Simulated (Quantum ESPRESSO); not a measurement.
# Bilayer T-ZrS2: surface electronic structure, part 4 of 5

Aim: the bands that angle-resolved photoemission would see on bilayer T-ZrS2, and the vacuum level.

Quantum ESPRESSO 7.5; DFT, PBEsol, plane waves, ultrasoft GBRV pseudopotentials, scalar-relativistic (the session's first sound run).

So far, gap on the k-mesh (eV): step 2 (relaxing the atoms) 0.968; step 3 (self-consistent run) 0.976.

**5. Bands by layer (continued)**

States with weight above 0.08 nearest the zero at K of the zone, within the window kept, -4.6 to 5.0 eV (levels that the program groups as degenerate share a row):

| E (eV) | weight, total | weight, top | weight, middle |
| --- | --- | --- | --- |
| -3.38 | 2.00 | 0.93 | 0.14 |
| -3.13 | 1.00 | 0.33 | 0.35 |
| -2.01 | 2.00 | 0.73 | 0.53 |
| -1.91 | 1.00 | 0.33 | 0.34 |
| -1.79 | 2.00 | 0.58 | 0.84 |
| -1.43 | 1.00 | 0.23 | 0.54 |
| 2.30 | 1.00 | 0.38 | 0.24 |
| 2.40 | 1.00 | 0.39 | 0.22 |
| 3.03 | 2.00 | 0.78 | 0.44 |
| 3.26 | 2.00 | 0.78 | 0.45 |

States with weight above 0.08 nearest the zero at Γ of the zone, within the window kept, -4.6 to 5.0 eV (levels that the program groups as degenerate share a row):

| E (eV) | weight, total | weight, top | weight, middle |
| --- | --- | --- | --- |
| -2.79 | 2.00 | 0.69 | 0.62 |
| -2.75 | 2.00 | 0.71 | 0.57 |
| -1.43 | 1.00 | 0.35 | 0.30 |
| -0.24 | 1.00 | 0.32 | 0.37 |
| -0.14 | 2.00 | 0.55 | 0.90 |
| 0.00 | 2.00 | 0.55 | 0.89 |
| 1.58 | 2.00 | 0.83 | 0.35 |
| 1.61 | 2.00 | 0.83 | 0.34 |
| 2.50 | 1.00 | 0.34 | 0.32 |
| 2.71 | 1.00 | 0.29 | 0.42 |

States with weight above 0.08 nearest the zero at M of the zone, within the window kept, -4.6 to 5.0 eV (levels that the program groups as degenerate share a row):

| E (eV) | weight, total | weight, top | weight, middle |
| --- | --- | --- | --- |
| -2.64 | 1.00 | 0.28 | 0.45 |
| -2.48 | 1.00 | 0.33 | 0.33 |
| -2.41 | 1.00 | 0.44 | 0.13 |
| -2.21 | 1.00 | 0.18 | 0.64 |
| -1.61 | 1.00 | 0.37 | 0.26 |
| -1.14 | 1.00 | 0.32 | 0.37 |
| -0.89 | 1.00 | 0.28 | 0.44 |
| -0.86 | 1.00 | 0.31 | 0.37 |
| 0.98 | 1.00 | 0.38 | 0.24 |
| 1.07 | 1.00 | 0.31 | 0.38 |

**6. With spin–orbit coupling: self-consistent run**

This step: DFT, PBEsol, plane waves, norm-conserving PseudoDojo pseudopotentials, with spin-orbit coupling (Quantum ESPRESSO 7.5).

Spin–orbit coupling splits and shifts levels of heavy atoms, so the bands are solved again with spinors.

The input, scf.in:

```
&control
  calculation = 'scf'
  prefix = 'pes'
  outdir = './tmp'
  pseudo_dir = './pp'
  tprnfor = .true.
/
&system
  ibrav = 0
  nat = 6
  ntyp = 2
  ecutwfc = 66.0
  ecutrho = 264.0
  occupations = 'smearing'
  nbnd = 66
  smearing = 'fd'
  degauss = 0.00147
  noncolin = .true.
  lspinorb = .true.
/
&electrons
  conv_thr = 3.6e-08
  mixing_beta = 0.3
  electron_maxstep = 120
  mixing_mode = 'local-TF'
/
ATOMIC_SPECIES
S 32.0600 S.upf
Zr 91.2240 Zr.upf
CELL_PARAMETERS angstrom
 3.629999010 0.000000000 0.000000000
 -1.814999510 3.143669900 0.000000000
 0.000000000 0.000000000 23.765639840
ATOMIC_POSITIONS crystal
S 0.333333330 0.666666670 0.677352360
Zr 0.000000000 0.000000000 0.616735210
S 0.666666670 0.333333330 0.556102420
S 0.333333330 0.666666670 0.443897580
Zr 0.000000000 0.000000000 0.383264790
S 0.666666670 0.333333330 0.322647640
K_POINTS automatic
12 12 1 0 0 0
```

Launch:

```bash
> OMP_NUM_THREADS=1 mpirun -n 4 pw.x -nk 4 -in scf.in > scf.out
```

The program printed:

```text
[banner, memory and clock lines left out]
Program PWSCF v.7.5 starts

          URL

     Message from routine setup:
     using ibrav=0 with symmetry is DISCOURAGED, use correct ibrav instead

     G-vector sticks info

     bravais-lattice index     =            0
     lattice parameter (alat)  =       6.8597  a.u.
     unit-cell volume          =    1830.1621 (a.u.)^3
     number of atoms/cell      =            6
     number of atomic types    =            2
     number of electrons       =        48.00
     number of Kohn-Sham states=           66
     kinetic-energy cutoff     =      66.0000  Ry
     charge density cutoff     =     264.0000  Ry
     scf convergence threshold =      3.6E-08
     mixing beta               =       0.3000
     number of iterations used =            8  local-TF  mixing
     Exchange-correlation= PBESOL
                           (   1   4  10   8   0   0   0)
     Non magnetic calculation with spin-orbit

     celldm(1)=   6.859704  celldm(2)=   0.000000  celldm(3)=   0.000000
     celldm(4)=   0.000000  celldm(5)=   0.000000  celldm(6)=   0.000000

     crystal axes: (cart. coord. in units of alat)
               a(1) = (   1.000000   0.000000   0.000000 )
               a(2) = (  -0.500000   0.866025   0.000000 )
               a(3) = (   0.000000   0.000000   6.547010 )

     reciprocal axes: (cart. coord. in units 2 pi/alat)
               b(1) = (  1.000000  0.577351 -0.000000 )
               b(2) = (  0.000000  1.154701  0.000000 )
               b(3) = (  0.000000 -0.000000  0.152741 )

     PseudoPot. # 1 for S  read from file:
     ./pp/S.upf
     Pseudo is Norm-conserving + core correction, Zval =  6.0
     Generated using ONCVPSP code by D. R. Hamann
     Using radial grid of 1146 points, 10 beta functions with:
                l(1) =   0
                l(2) =   0
                l(3) =   1
                l(4) =   1
                l(5) =   1
                l(6) =   1
                l(7) =   2
                l(8) =   2
                l(9) =   2
               l(10) =   2

     PseudoPot. # 2 for Zr read from file:
     ./pp/Zr.upf
     Pseudo is Norm-conserving + core correction, Zval = 12.0
     Generated using ONCVPSP code by D. R. Hamann
     Using radial grid of 1604 points, 10 beta functions with:
                l(1) =   0
                l(2) =   0
                l(3) =   1
                l(4) =   1
                l(5) =   1
                l(6) =   1
                l(7) =   2
                l(8) =   2
                l(9) =   2
               l(10) =   2

     atomic species   valence    mass     pseudopotential
     S                 6.00    32.06000     S ( 1.00)
     Zr               12.00    91.22400     Zr( 1.00)

     12 Sym. Ops., with inversion, found

   Cartesian axes

     site n.     atom                  positions (alat units)
         1        S      tau(   1) = (  -0.0000000   0.5773500   4.4346327  )
         2        Zr     tau(   2) = (   0.0000000   0.0000000   4.0377716  )
         3        S      tau(   3) = (   0.5000000   0.2886750   3.6408081  )
         4        S      tau(   4) = (  -0.0000000   0.5773500   2.9062019  )
         5        Zr     tau(   5) = (   0.0000000   0.0000000   2.5092384  )
         6        S      tau(   6) = (   0.5000000   0.2886750   2.1123773  )

     number of k points=    19  Fermi-Dirac smearing, width (Ry)=  0.0015
                       cart. coord. in units 2pi/alat
        k(    1) = (   0.0000000   0.0000000   0.0000000), wk =   0.0069444
        k(    2) = (   0.0000000   0.0962251   0.0000000), wk =   0.0416667
        k(    3) = (   0.0000000   0.1924502   0.0000000), wk =   0.0416667
        k(    4) = (   0.0000000   0.2886753   0.0000000), wk =   0.0416667
        k(    5) = (   0.0000000   0.3849004   0.0000000), wk =   0.0416667
        k(    6) = (   0.0000000   0.4811254   0.0000000), wk =   0.0416667
        k(    7) = (   0.0000000  -0.5773505   0.0000000), wk =   0.0208333
        k(    8) = (   0.0833333   0.1443376   0.0000000), wk =   0.0416667
        k(    9) = (   0.0833333   0.2405627   0.0000000), wk =   0.0833333
        k(   10) = (   0.0833333   0.3367878   0.0000000), wk =   0.0833333
        k(   11) = (   0.0833333   0.4330129   0.0000000), wk =   0.0833333
        k(   12) = (   0.0833333   0.5292380   0.0000000), wk =   0.0833333
        k(   13) = (   0.1666667   0.2886753   0.0000000), wk =   0.0416667
        k(   14) = (   0.1666667   0.3849004   0.0000000), wk =   0.0833333
        k(   15) = (   0.1666667   0.4811254   0.0000000), wk =   0.0833333
        k(   16) = (   0.1666667   0.5773505   0.0000000), wk =   0.0416667
        k(   17) = (   0.2500000   0.4330129   0.0000000), wk =   0.0416667
        k(   18) = (   0.2500000   0.5292380   0.0000000), wk =   0.0833333
        k(   19) = (   0.3333333   0.5773505   0.0000000), wk =   0.0138889

     Dense  grid:   132659 G-vectors     FFT dimensions: (  36,  36, 240)

     Initial potential from superposition of free atoms

     starting charge      47.9955, renormalised to      48.0000

     negative rho (up, down):  2.889E-05 0.000E+00
     Starting wfcs are   72 randomized atomic wfcs

     per-process dynamical memory:   392.0 Mb

     Self-consistent Calculation

     iteration #  1     ecut=    66.00 Ry     beta= 0.30
     Davidson diagonalization with overlap
     ethr =  1.00E-02,  avg # of iterations =  3.7

     Threshold (ethr) on eigenvalues was too large:
     Diagonalizing with lowered threshold

     Davidson diagonalization with overlap
     ethr =  6.94E-04,  avg # of iterations =  1.9

     total energy              =    -291.25520803 Ry
     estimated scf accuracy    <       0.34151550 Ry

     iteration #  2     ecut=    66.00 Ry     beta= 0.30
     Davidson diagonalization with overlap
     ethr =  7.11E-04,  avg # of iterations =  1.1

     total energy              =    -291.17675139 Ry
     estimated scf accuracy    <       0.19126822 Ry

     iteration #  3     ecut=    66.00 Ry     beta= 0.30
     Davidson diagonalization with overlap
     ethr =  3.98E-04,  avg # of iterations =  2.6

     total energy              =    -291.20655762 Ry
     estimated scf accuracy    <       0.01987594 Ry

     iteration #  4     ecut=    66.00 Ry     beta= 0.30
     Davidson diagonalization with overlap
     ethr =  4.14E-05,  avg # of iterations =  4.1

     total energy              =    -291.20506796 Ry
     estimated scf accuracy    <       0.00964742 Ry

     iteration #  5     ecut=    66.00 Ry     beta= 0.30
     Davidson diagonalization with overlap
[...]
Davidson diagonalization with overlap
     ethr =  5.52E-06,  avg # of iterations =  2.4

     total energy              =    -291.20634436 Ry
     estimated scf accuracy    <       0.00231519 Ry

     iteration #  8     ecut=    66.00 Ry     beta= 0.30
     Davidson diagonalization with overlap
     ethr =  4.82E-06,  avg # of iterations =  1.3

     negative rho (up, down):  7.967E-04 0.000E+00

     total energy              =    -291.20589382 Ry
     estimated scf accuracy    <       0.00116108 Ry

     iteration #  9     ecut=    66.00 Ry     beta= 0.30
     Davidson diagonalization with overlap
     ethr =  2.42E-06,  avg # of iterations =  2.3

     negative rho (up, down):  6.399E-04 0.000E+00

     total energy              =    -291.20617908 Ry
     estimated scf accuracy    <       0.00022145 Ry

     iteration # 10     ecut=    66.00 Ry     beta= 0.30
     Davidson diagonalization with overlap
     ethr =  4.61E-07,  avg # of iterations =  1.8

     negative rho (up, down):  9.191E-04 0.000E+00

     total energy              =    -291.20623882 Ry
     estimated scf accuracy    <       0.00015731 Ry

     iteration # 11     ecut=    66.00 Ry     beta= 0.30
     Davidson diagonalization with overlap
     ethr =  3.28E-07,  avg # of iterations =  2.0

     negative rho (up, down):  4.108E-04 0.000E+00

     total energy              =    -291.20624892 Ry
     estimated scf accuracy    <       0.00003408 Ry

     iteration # 12     ecut=    66.00 Ry     beta= 0.30
     Davidson diagonalization with overlap
     ethr =  7.10E-08,  avg # of iterations =  2.0

     negative rho (up, down):  2.052E-04 0.000E+00

     total energy              =    -291.20625848 Ry
     estimated scf accuracy    <       0.00000937 Ry

     iteration # 13     ecut=    66.00 Ry     beta= 0.30
     Davidson diagonalization with overlap
     ethr =  1.95E-08,  avg # of iterations =  2.0

     negative rho (up, down):  1.059E-04 0.000E+00

     total energy              =    -291.20626135 Ry
     estimated scf accuracy    <       0.00000271 Ry

     iteration # 14     ecut=    66.00 Ry     beta= 0.30
     Davidson diagonalization with overlap
     ethr =  5.66E-09,  avg # of iterations =  2.0

     negative rho (up, down):  4.124E-05 0.000E+00

     total energy              =    -291.20626264 Ry
     estimated scf accuracy    <       0.00000064 Ry

     iteration # 15     ecut=    66.00 Ry     beta= 0.30
     Davidson diagonalization with overlap
     ethr =  1.33E-09,  avg # of iterations =  2.1

     negative rho (up, down):  2.340E-05 0.000E+00

     total energy              =    -291.20626257 Ry
     estimated scf accuracy    <       0.00000025 Ry

     iteration # 16     ecut=    66.00 Ry     beta= 0.30
     Davidson diagonalization with overlap
     ethr =  5.17E-10,  avg # of iterations =  1.9

     End of self-consistent calculation

          k = 0.0000 0.0000 0.0000 ( 16575 PWs)   bands (ev):

   -48.3462 -48.3462 -48.3462 -48.3462 -27.5772 -27.5772 -27.5770 -27.5770
   -25.8673 -25.8673 -25.8667 -25.8667 -25.7458 -25.7458 -25.7458 -25.7458
   -12.4284 -12.4284 -12.1572 -12.1572 -11.1995 -11.1995 -10.8531 -10.8531
    -4.0670  -4.0670  -3.2560  -3.2560  -2.4711  -2.4711  -2.4560  -2.4560
    -2.4288  -2.4288  -2.4145  -2.4145  -1.0978  -1.0978   0.0804   0.0804
     0.1565   0.1565   0.2404   0.2404   0.3035   0.3035   0.3793   0.3793
     1.9022   1.9022   1.9054   1.9054   1.9378   1.9378   1.9433   1.9433
     2.8294   2.8294   3.0439   3.0439   5.4282   5.4285   5.4297   5.4298
     5.7820   5.7848

          k = 0.0000 0.0962 0.0000 ( 16545 PWs)   bands (ev):

   -48.3447 -48.3447 -48.3447 -48.3447 -27.5825 -27.5825 -27.5823 -27.5823
   -25.8695 -25.8695 -25.8688 -25.8688 -25.7593 -25.7593 -25.7593 -25.7593
   -12.3522 -12.3522 -12.0819 -12.0819 -11.2026 -11.2026 -10.8724 -10.8724
    -3.9817  -3.9817  -3.1991  -3.1991  -2.6455  -2.6455  -2.5253  -2.5253
    -2.4220  -2.4220  -2.3718  -2.3718  -0.8360  -0.8360  -0.3369  -0.3369
    -0.1617  -0.1617  -0.0243  -0.0243   0.1205   0.1205   0.2064   0.2064
     1.9699   1.9699   2.0240   2.0240   2.1675   2.1675   2.2092   2.2092
     2.9184   2.9184   3.1878   3.1878   5.0826   5.0826   5.3668   5.3669
     5.3788   5.3788

          k = 0.0000 0.1925 0.0000 ( 16529 PWs)   bands (ev):

[...]
5.2922   5.2923

          k = 0.0000 0.2887 0.0000 ( 16549 PWs)   bands (ev):

[...]
5.3541   5.3541

          k = 0.0000 0.3849 0.0000 ( 16542 PWs)   bands (ev):

[...]
5.9348   5.9348

          k = 0.0000 0.4811 0.0000 ( 16586 PWs)   bands (ev):

[...]
6.2384   6.2384

          k = 0.0000-0.5774 0.0000 ( 16580 PWs)   bands (ev):

[...]
6.2310   6.2310

          k = 0.0833 0.1443 0.0000 ( 16523 PWs)   bands (ev):

[...]
5.3352   5.3352

          k = 0.0833 0.2406 0.0000 ( 16527 PWs)   bands (ev):

[...]
5.2916   5.2916

          k = 0.0833 0.3368 0.0000 ( 16563 PWs)   bands (ev):

[...]
5.4724   5.4724

          k = 0.0833 0.4330 0.0000 ( 16590 PWs)   bands (ev):

[...]
6.0972   6.0972

          k = 0.0833 0.5292 0.0000 ( 16583 PWs)   bands (ev):

[...]
6.4285   6.4287

          k = 0.1667 0.2887 0.0000 ( 16543 PWs)   bands (ev):

[...]
5.3414   5.3414

          k = 0.1667 0.3849 0.0000 ( 16602 PWs)   bands (ev):

[...]
5.9465   5.9465

          k = 0.1667 0.4811 0.0000 ( 16604 PWs)   bands (ev):

[...]
6.4330   6.4334

          k = 0.1667 0.5774 0.0000 ( 16593 PWs)   bands (ev):

[...]
6.3342   6.3342

          k = 0.2500 0.4330 0.0000 ( 16623 PWs)   bands (ev):

[...]
6.4142   6.4674

          k = 0.2500 0.5292 0.0000 ( 16589 PWs)   bands (ev):

[...]
6.1008   6.1010

          k = 0.3333 0.5774 0.0000 ( 16605 PWs)   bands (ev):

   -48.3206 -48.3206 -48.3206 -48.3206 -27.6723 -27.6723 -27.6722 -27.6722
   -25.9716 -25.9716 -25.9713 -25.9713 -25.8873 -25.8873 -25.8871 -25.8871
   -11.0840 -11.0840 -11.0526 -11.0526 -10.9992 -10.9992 -10.9674 -10.9674
    -3.3235  -3.3235  -3.2962  -3.2962  -3.1607  -3.1607  -3.0670  -3.0670
    -3.0454  -3.0454  -2.7961  -2.7961  -1.6898  -1.6898  -1.6735  -1.6735
    -1.5770  -1.5770  -1.4654  -1.4654  -1.4614  -1.4614  -1.1037  -1.1037
     2.6336   2.6336   2.7241   2.7241   3.3302   3.3302   3.3944   3.3944
     3.5603   3.5603   3.6285   3.6285   5.5855   5.5855   5.6086   5.6086
     6.0188   6.0193

     the Fermi energy is     0.8441 ev

!    total energy              =    -291.20626243 Ry
     estimated scf accuracy    <       0.00000002 Ry
     smearing contrib. (-TS)   =      -0.00000000 Ry
     internal energy E=F+TS    =    -291.20626243 Ry

     The total energy is F=E-TS. E is the sum of the following terms:
     one-electron contribution =   -1760.02239709 Ry
     hartree contribution      =     884.85590794 Ry
     xc contribution           =     -65.08596759 Ry
     ewald contribution        =     649.04619431 Ry

     convergence has been achieved in  16 iterations

     Forces acting on atoms (cartesian axes, Ry/au):

     atom    1 type  1   force =     0.00000000    0.00000000    0.00452759
     atom    2 type  2   force =     0.00000000   -0.00000000    0.00314078
     atom    3 type  1   force =     0.00000000   -0.00000000   -0.00112401
     atom    4 type  1   force =     0.00000000    0.00000000    0.00112401
     atom    5 type  2   force =     0.00000000    0.00000000   -0.00314078
     atom    6 type  1   force =     0.00000000   -0.00000000   -0.00452759

     Total force =     0.007953     Total SCF correction =     0.000094

     XML data file, charge density, pseudopotentials, collected wavefunctions

                                        0.00s GPU  (     299 calls)
```

Run time: 4.1 min. Hardware: 4 MPI ranks of Intel Xeon Platinum 8559C (Emerald Rapids), shared host; 17 min of CPU time.

Numbers from this step:

```
free energy       : -3962.0630 eV
Fermi energy      : 0.8441 eV
gap on the k-mesh : 0.9238 eV
```

**7. With spin–orbit coupling: planar potential**

pp.x writes the bare plus Hartree potential and average.x takes its planar mean, whose flat part in the vacuum is the vacuum level.

The input, pp.in:

```
&inputpp
  prefix = 'pes'
  outdir = './tmp'
  filplot = 'v.dat'
  plot_num = 11
/
```

The input, average.in:

```
1
v.dat
1.0
400
3
3.779
```

Launch:

```bash
> OMP_NUM_THREADS=1 pp.x -in pp.in > pp.out
> OMP_NUM_THREADS=1 average.x < average.in > average.out
```

The program printed:

```text
[banner, memory and clock lines left out]
Program POST-PROC v.7.5 starts

          URL

     ./tmp/pes.save/

     IMPORTANT: XC functional enforced from input :
     Exchange-correlation= PBESOL
                           (   1   4  10   8   0   0   0)
     Any further DFT definition will be discarded
     Please, verify this is what you really want

     G-vector sticks info

     Calling punch_plot, plot_num =  11
     Writing data to file  v.dat
     Message from routine chdens:
     namelist plot not found or invalid, exiting
```

It took 3.4 s on 1 MPI rank.

This step gave:

```yaml
ionisation_potential_upper_face: 6.309 eV
upper_vacuum_level_less_the_lowest_empty_level_kohn_sham_affinity: 5.385 eV
ionisation_potential_lower_face: 6.309 eV
```

The planar mean, electrostatic potential oscillates, so the rows of the table below give means over windows of 1.81 Å about each position, cut where the curve ends. Its maxima inside the range that stand out by 2 % of the span (Å: eV): 8.3: -5.75, 9.9: -5.79, 11.9: 5.16, 13.8: -5.79, 15.5: -5.75. Its minima: 7.7: -9.62, 9.1: -20.5, 10.5: -9.65, 13.2: -9.65, 14.7: -20.5, 16.0: -9.62.

From the valence-band maximum. Table of planar mean, electrostatic potential by z; means over each step:

z (Å), planar mean, electrostatic potential (eV) and a bar from the least value:
```
     0.91        6.3 ##############################
     2.71        6.3 ##############################
     4.52        6.3 ##############################
     6.33        4.6 ###########################
     8.14       -9.5 ###
     9.95      -10.6 #
    11.76        2.7 ########################
    13.57       -8.3 #####
    15.38      -11.4 
    17.20        3.1 ########################
    19.00        6.3 ##############################
    20.81        6.3 ##############################
    22.62        6.3 ##############################
```

(Continued in part 5 of 5.)

[Logs are printed without paths, hosts, clocks, repeated set-up lines and the standing remarks that a program may print on its own settings, such as how far it seeks lower states.]

[Hosts, paths, dates, database ids (printed as entryN), source tags and the programs' standing remarks are cut or masked in the printed files.]

[Maps of the electrostatic potential energy from the unnamed code leave out the sawtooth potential of an applied field or a dipole correction, so their vacuum need not be flat; work functions include it.]
